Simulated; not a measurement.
**O_i (6-fold void) (0) in a 96-atom cell of TiO2 (Pbcn)**

Wanted: the geometry of O_i (6-fold void) at charge 0 in TiO2 (Pbcn), and the states that it brings. We take a cell of 96 host atoms with 1 O put in.

Method: plane-wave PAW DFT, r2SCAN and PBEsol; relaxation and single points of a defect supercell.

Most raw output is cut from this account.

## (1) Starting point

The cell holds 97 atoms: 32 Ti and 65 O. Cell: a = 9.092 Å, b = 11.028 Å, c = 9.789 Å, α = 90.0°, β = 90.0°, γ = 90.0°. It derives from TiO2 (space group Pbcn). Nearest the centre at fractional (0.000, 0.309, 0.375): O97 at 0.00 Å, O57 at 1.97 Å, O12 at 1.97 Å, O55 at 1.97 Å, O6 at 1.97 Å, O65 at 2.04 Å, O8 at 2.04 Å, Ti1 at 2.30 Å.

Known beforehand: the electronic dielectric constant, (8.12, 6.56, 7.66), and the static one, (96.87, 32.60, 88.34), computed on the host (DFPT, PBEsol, on the r2SCAN cell), and a cell off the functional's own equilibrium shifts the ionic part.

The cell's shortest repeat is 9.1 Å.

## (2) Relaxation, r2SCAN

Each atom starts 0.05 Å or so off its site in a random direction: a symmetric start keeps its symmetry, and would miss off-centre moves and Jahn–Teller distortions. Forces are taken at one point at (¼, ¼, ¼).

Input file q0.relax/input.yaml:

```yaml
crystal:
  lattice:
    - [9.09218302, 0.0, 0.0]
    - [0.0, 11.02768453, 0.0]
    - [0.0, 0.0, 9.78927108]
  atoms:
    - { symbol: Ti, position: [0.25, 0.33790859, 0.375] }
    - { symbol: Ti, position: [0.0, 0.41209141, 0.125] }
    - { symbol: Ti, position: [0.25, 0.16209141, 0.125] }
    - { symbol: Ti, position: [0.0, 0.08790859, 0.375] }
    - { symbol: O, position: [0.36443559, 0.30908112, 0.04041709] }
    - { symbol: O, position: [0.11443559, 0.44091888, 0.45958291] }
    - { symbol: O, position: [0.38556441, 0.44091888, 0.29041709] }
    - { symbol: O, position: [0.13556441, 0.30908112, 0.20958291] }
    - { symbol: O, position: [0.36443559, 0.19091888, 0.29041709] }
    - { symbol: O, position: [0.11443559, 0.05908112, 0.20958291] }
[... 1 atom line left out ...]
    - { symbol: O, position: [0.13556441, 0.19091888, 0.45958291] }
[... 1 atom line left out ...]
    - { symbol: Ti, position: [0.0, 0.41209141, 0.625] }
    - { symbol: Ti, position: [0.25, 0.16209141, 0.625] }
[... 1 atom line left out ...]
    - { symbol: O, position: [0.36443559, 0.30908112, 0.54041709] }
    - { symbol: O, position: [0.11443559, 0.44091888, 0.95958291] }
[... 1 atom line left out ...]
    - { symbol: O, position: [0.13556441, 0.30908112, 0.70958291] }
[... 1 atom line left out ...]
    - { symbol: O, position: [0.11443559, 0.05908112, 0.70958291] }
    - { symbol: O, position: [0.38556441, 0.05908112, 0.54041709] }
    - { symbol: O, position: [0.13556441, 0.19091888, 0.95958291] }
[... 3 atom lines left out ...]
    - { symbol: Ti, position: [0.0, 0.58790859, 0.375] }
[... 1 atom line left out ...]
    - { symbol: O, position: [0.11443559, 0.94091888, 0.45958291] }
[... 3 atom lines left out ...]
    - { symbol: O, position: [0.11443559, 0.55908112, 0.20958291] }
[... 1 atom line left out ...]
    - { symbol: O, position: [0.13556441, 0.69091888, 0.45958291] }
[... 9 atom lines left out ...]
    - { symbol: O, position: [0.11443559, 0.55908112, 0.70958291] }
[... 2 atom lines left out ...]
    - { symbol: Ti, position: [0.75, 0.33790859, 0.375] }
[... 1 atom line left out ...]
    - { symbol: Ti, position: [0.75, 0.16209141, 0.125] }
[... 1 atom line left out ...]
    - { symbol: O, position: [0.86443559, 0.30908112, 0.04041709] }
    - { symbol: O, position: [0.61443559, 0.44091888, 0.45958291] }
    - { symbol: O, position: [0.88556441, 0.44091888, 0.29041709] }
    - { symbol: O, position: [0.63556441, 0.30908112, 0.20958291] }
    - { symbol: O, position: [0.86443559, 0.19091888, 0.29041709] }
    - { symbol: O, position: [0.61443559, 0.05908112, 0.20958291] }
    - { symbol: O, position: [0.88556441, 0.05908112, 0.04041709] }
    - { symbol: O, position: [0.63556441, 0.19091888, 0.45958291] }
[... 2 atom lines left out ...]
    - { symbol: Ti, position: [0.75, 0.16209141, 0.625] }
[... 1 atom line left out ...]
    - { symbol: O, position: [0.86443559, 0.30908112, 0.54041709] }
[... 1 atom line left out ...]
    - { symbol: O, position: [0.88556441, 0.44091888, 0.79041709] }
    - { symbol: O, position: [0.63556441, 0.30908112, 0.70958291] }
    - { symbol: O, position: [0.86443559, 0.19091888, 0.79041709] }
[... 1 atom line left out ...]
    - { symbol: O, position: [0.88556441, 0.05908112, 0.54041709] }
[... 7 atom lines left out ...]
    - { symbol: O, position: [0.88556441, 0.94091888, 0.29041709] }
[... 1 atom line left out ...]
    - { symbol: O, position: [0.86443559, 0.69091888, 0.29041709] }
[... 1 atom line left out ...]
    - { symbol: O, position: [0.88556441, 0.55908112, 0.04041709] }
[... 11 atom lines left out ...]
    - { symbol: O, position: [0.88556441, 0.55908112, 0.54041709] }
[... 1 atom line left out ...]
    - { symbol: O, position: [0.0, 0.308589, 0.375] }
  host:
    repeats: [2, 2, 2]
    atoms:
      - { symbol: Ti, position: [0.5, 0.67581718, 0.75] }
      - { symbol: Ti, position: [0.0, 0.82418282, 0.25] }
      # ... 10 more atoms of the perfect host
basis:
  ecutwfc: 500
  xc_grid: 2
hamiltonian:
  xc: r2scan
  pseudopotentials: { kind: paw, paw: { folder: soft_1 } }
kpoints:
  mp_grid: { grid: [1, 1, 1], shift: [0.25, 0.25, 0.25] }
scf:
  occupations: { method: fixed }
  max_iter: 60
output:
  forces: true
  charged_corrections:
    epsilon: [8.12, 6.56, 7.66]
    static_epsilon: [96.87, 32.6, 88.34]
    defect_position: [0.0, 0.308589, 0.375]
relax:
  f_tol: 0.02
  max_steps: 80
  random_displacement: { amplitude: 0.05, seed: 3314 }
checkpoint:
  write: "../q0.relax.run"
  compress: false
  write_wavefunctions: true
  write_every: 100000
```

Command:

```
$ dft run input.yaml --threads 32 --pin off --max-ram 56524MiB --backend cuda --events-out ev --progress --plain --runs-dir out --max-vram 78GiB
```

It took 22 s on 1 × NVIDIA GB200 with 32 threads of Arm Neoverse V2, shared host; peak memory 1.9 GiB; 76 s of CPU time.

The steps of the relaxation (22 of 23):

```
step  energy less that of the first step (eV)  largest force component (eV/Å)
   1                                   0.0000                          3.5136
   2                                  -3.0899                          2.5323
   3                                  -4.3062                          2.5954
   4                                  -5.0529                          2.1420
   5                                  -5.9279                          1.8541
   6                                  -6.1669                          3.8510
   7                                  -6.5583                          0.6862
   8                                  -6.8300                          0.5915
   9                                  -6.9549                          0.5901
  10                                  -7.0162                          0.3726
  11                                  -7.0469                          0.4754
  13                                  -6.9595                          0.7489
  14                                  -7.0954                          0.1205
  15                                  -7.1142                          0.1521
  16                                  -7.0614                          0.8032
  17                                  -7.1317                          0.2507
  18                                  -7.1297                          0.1826
  19                                  -7.1387                          0.0782
  20                                  -7.1393                          0.1061
  21                                  -7.1161                          0.7187
  22                                  -7.1414                          0.0323
  23                                  -7.1418                          0.0151
```

Relaxation steps 13, 16, 18, 21 were tried and not accepted.

The atoms that moved most (Å, from the sites as typed, ahead of the random displacement, the mean shift of all atoms taken out):

```
atom      dx      dy      dz  length
 O97   0.980  -0.872   0.831   1.553
 O12   0.333  -0.866  -0.077   0.931
 O30  -0.125  -0.235  -0.030   0.268
 Ti4  -0.127  -0.145  -0.053   0.200
 Ti1   0.015   0.157  -0.065   0.171
 O23   0.130   0.025   0.093   0.162
Ti15  -0.071   0.102   0.045   0.132
  O7   0.025   0.085  -0.059   0.106
```

The largest force component ends at 0.0151 eV/Å, within the tolerance of 0.02 eV/Å. The energy fell by 7.14 eV, counted from the randomly displaced start.

Neighbours of O97 at the end:

```
atom  distance (Å)
 O12         1.421
 Ti1         2.084
Ti15         2.160
 Ti4         2.218
  O6         2.404
 O65         2.570
 O17         2.588
 O20         2.645
  O8         2.661
```

Among the atoms that came to bonding distance: O12–O97 1.42 Å (from 1.97).

## (3) Single point on the relaxed structure

Defect states can disperse in a cell of this size, so the energy is taken again at a 2×2×2 shifted mesh, on the relaxed structure. This run also reports how far each state near the gap is spread.

The sampling is now a 2×2×2 shifted mesh.

Input file q0.point/input.yaml:

```yaml
crystal:
  checkpoint: "../q0.relax.run"
  host: checkpoint
basis:
  ecutwfc: 500
  xc_grid: 2
hamiltonian:
  xc: r2scan
  pseudopotentials: { kind: paw, paw: { folder: soft_1 } }
kpoints:
  mp_grid: { grid: [2, 2, 2], shift: [0.5, 0.5, 0.5] }
scf:
  occupations: { method: fermi_dirac, width: 0.01 }
  max_iter: 60
output:
  forces: true
  eigenvalues: true
  charged_corrections:
    epsilon: [8.12, 6.56, 7.66]
    static_epsilon: [96.87, 32.6, 88.34]
    defect_position: [0.0, 0.308589, 0.375]
  eigenstates: { localisation: true }
  populations: true
  band_densities: [{ bands: [v1, v1] }, { bands: [c1, c1] }]
  write_density: true
  write_potential: true
  volumetric_format: npy
  elf: true
checkpoint:
  read: "../q0.relax.run"
  write: "../q0.point.run"
  compress: false
  write_wavefunctions: false
  write_every: 100000
```

Elapsed: 5 s, on 1 × NVIDIA GB200 with 32 threads; peak memory 2.9 GiB; 41 s of CPU time.

Under r2SCAN at a 2×2×2 shifted mesh the largest force component on this structure is 0.03 eV/Å.

From eigenstates.tsv, first k-point; energies on the run's zero. The participation number counts the atoms that a state is spread over, of 97; bands count from 0.

```
spin  band  energy (eV)  occupation  participation  largest share on  share
both   381        8.448        2.00           45.7               O36   0.06
both   382        8.462        2.00           48.3               O82   0.05
both   383        8.509        2.00           34.0               O59   0.07
both   384        8.572        2.00           35.8               O30   0.08
both   385        8.650        2.00           14.5               O23   0.20
both   386        8.955        2.00            7.0               O12   0.29
both   387       11.818        0.00           36.3              Ti15   0.07
both   388       11.830        0.00           34.1              Ti26   0.07
both   389       11.844        0.00           36.2              Ti75   0.06
both   390       11.850        0.00           29.0              Ti15   0.10
both   391       11.883        0.00           35.2              Ti61   0.06
```

Under r2SCAN at the first k-point of a 2×2×2 shifted mesh, the highest filled state is spread over 7 of 97 atoms, and the lowest empty one, 2.86 eV above it, is spread over 36 of 97 atoms.

## (4) Single point on the relaxed structure, PBEsol

PBEsol on the same structure is run to see how far the result rests on the functional, though not on the errors that semilocal functionals share; the sampling changes too, to one point at (¼, ¼, ¼), so differences hold both changes. This run also reports how far each state near the gap is spread.

The sampling is now one point at (¼, ¼, ¼).

Input file q0.pbesol/input.yaml:

```yaml
crystal:
  checkpoint: "../q0.relax.run"
  host: checkpoint
basis:
  ecutwfc: 420
  xc_grid: 2
hamiltonian:
  xc: pbesol
  pseudopotentials: { kind: paw, paw: { folder: soft_1 }, xc_functional: pbe }
kpoints:
  mp_grid: { grid: [1, 1, 1], shift: [0.25, 0.25, 0.25] }
scf:
  occupations: { method: fermi_dirac, width: 0.01 }
  max_iter: 60
output:
  forces: true
  eigenvalues: true
  charged_corrections:
    epsilon: [8.12, 6.56, 7.66]
    static_epsilon: [96.87, 32.6, 88.34]
    defect_position: [0.0, 0.308589, 0.375]
  eigenstates: { localisation: true }
  populations: true
  band_densities: [{ bands: [v1, v1] }, { bands: [c1, c1] }]
  write_density: true
  write_potential: true
  volumetric_format: npy
  elf: true
checkpoint:
  write: "../q0.pbesol.run"
  compress: false
  write_wavefunctions: false
  write_every: 100000
```

The job ended after 2.7 s (1 × NVIDIA GB200 with 32 threads; peak memory 1.4 GiB).

Under PBEsol at one point at (¼, ¼, ¼) the largest force component on this structure is 0.08 eV/Å.

Under PBEsol at one point at (¼, ¼, ¼), the highest filled state is spread over 7 of 97 atoms, and the lowest empty one, 2.49 eV above it, is spread over 38 of 97 atoms.

From the caveats of place-levels on the r2SCAN run of this state at a 2×2×2 shifted mesh, each cut to its opening words:

- charge 0: its displacements don't fall off away from the defect: farther atoms stand 0.036 Å off the host's places

## (5) Summary of results

```json
{"charge": "0", "total moment": "none, the run has no spin polarisation", "energy gained in the first finished relaxation of this state as set up": "7.14 eV, from the start as set up", "largest displacement from the places given at the start (r2SCAN)": "1.55 Å", "neighbours of O97 (r2SCAN)": "O 1.42, Ti 2.08, Ti 2.16, Ti 2.22, O 2.40, O 2.57, O 2.59 Å", "highest filled state at the first k-point (r2SCAN, 2×2×2 shifted mesh)": "spread over 7 of 97 atoms", "lowest empty state at the first k-point (r2SCAN, 2×2×2 shifted mesh)": "2.86 eV above it, spread over 36 of 97 atoms", "highest filled state at the first k-point (PBEsol, one point at (¼, ¼, ¼))": "spread over 7 of 97 atoms", "lowest empty state at the first k-point (PBEsol, one point at (¼, ¼, ¼))": "2.49 eV above it, spread over 38 of 97 atoms"}
```

At charge 0 the cell relaxes by 7.14 eV from its start (a figure that depends in part on that start) in its first finished relaxation; after the last one (r2SCAN) atoms stand up to 1.55 Å from the places given at the start; at the first k-point (r2SCAN, 2×2×2 shifted mesh) the highest filled state is spread over 7 of 97 atoms and the lowest empty one lies 2.86 eV above it. place-levels (r2SCAN) holds charge 0 at 0 μB (lowest) and 2 μB (1.80 eV over the lowest), and puts (+1/0) at 0.89 eV and (0/−1) at 2.60 eV (no change of the lowest state) above the valence top, with a gap of 3.05 eV. The energy fell by 7.142 eV from the randomly displaced start; against the sites as typed, O97 ends farthest off, by 1.55 Å, once the mean shift is taken out. O97 ends 1.55 Å from where it was put, so the defect's name tells the start alone. Keep in mind (r2SCAN results): r2SCAN makes the gap too small and tends to spread out bound carriers.

[Logs are printed without paths, hosts, clocks, repeated set-up lines and the standing remarks that a program may print on its own settings, such as how far it seeks lower states.]

[Hosts, paths, dates, database ids (printed as entryN), source tags and the programs' standing remarks are cut or masked in the printed files.]

[A defect's name tells the site on which it was built; relaxed atoms can leave that site.]

[For some hosts the program warned that the k-mesh of the response run may be too coarse for force constants and the static dielectric constant; such warnings are not shown here.]
